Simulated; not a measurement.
Computed results, one entry a study.

```json
{"subject": "Phonon transport in TlCl (Pm-3m)", "lattice_ang": [[3.8998, 0.0, 0.0], [0.0, 3.8998, 0.0], [0.0, 0.0, 3.8998]], "atoms": [["Tl", 0.0, 1.0, 1.0], ["Cl", 0.5, 0.5, 0.5]], "method": "DFT PBE, scalar-relativistic, plane waves, PAW", "program": "unnamed code", "settings_of_one_run": "cutoff 420 eV, 9×9×9 k-mesh, fixed occupations", "cost": "4 runs, 22 s in all on 8 threads of Arm Neoverse V1, shared host (the runs of this entry)", "notes": "The database entry behind the starting cell differs from later determinations by our own check (0.1 to 0.3 % short, probably kX units). The log warns that the k-mesh is coarse for the response calculation and asks for a check on a denser one.", "results": {"lowest_frequency_at_the_solved_wavevectors": "-12.8 cm⁻¹", "conductivity": "not obtained"}}
```

[Logs are printed without paths, hosts, clocks, repeated set-up lines and the standing remarks that a program may print on its own settings, such as how far it seeks lower states.]

[Hosts, paths, dates, database ids (printed as entryN), source tags and the programs' standing remarks are cut or masked in the printed files.]

[A step with changed settings may run another functional than the one named; its input shows which.]
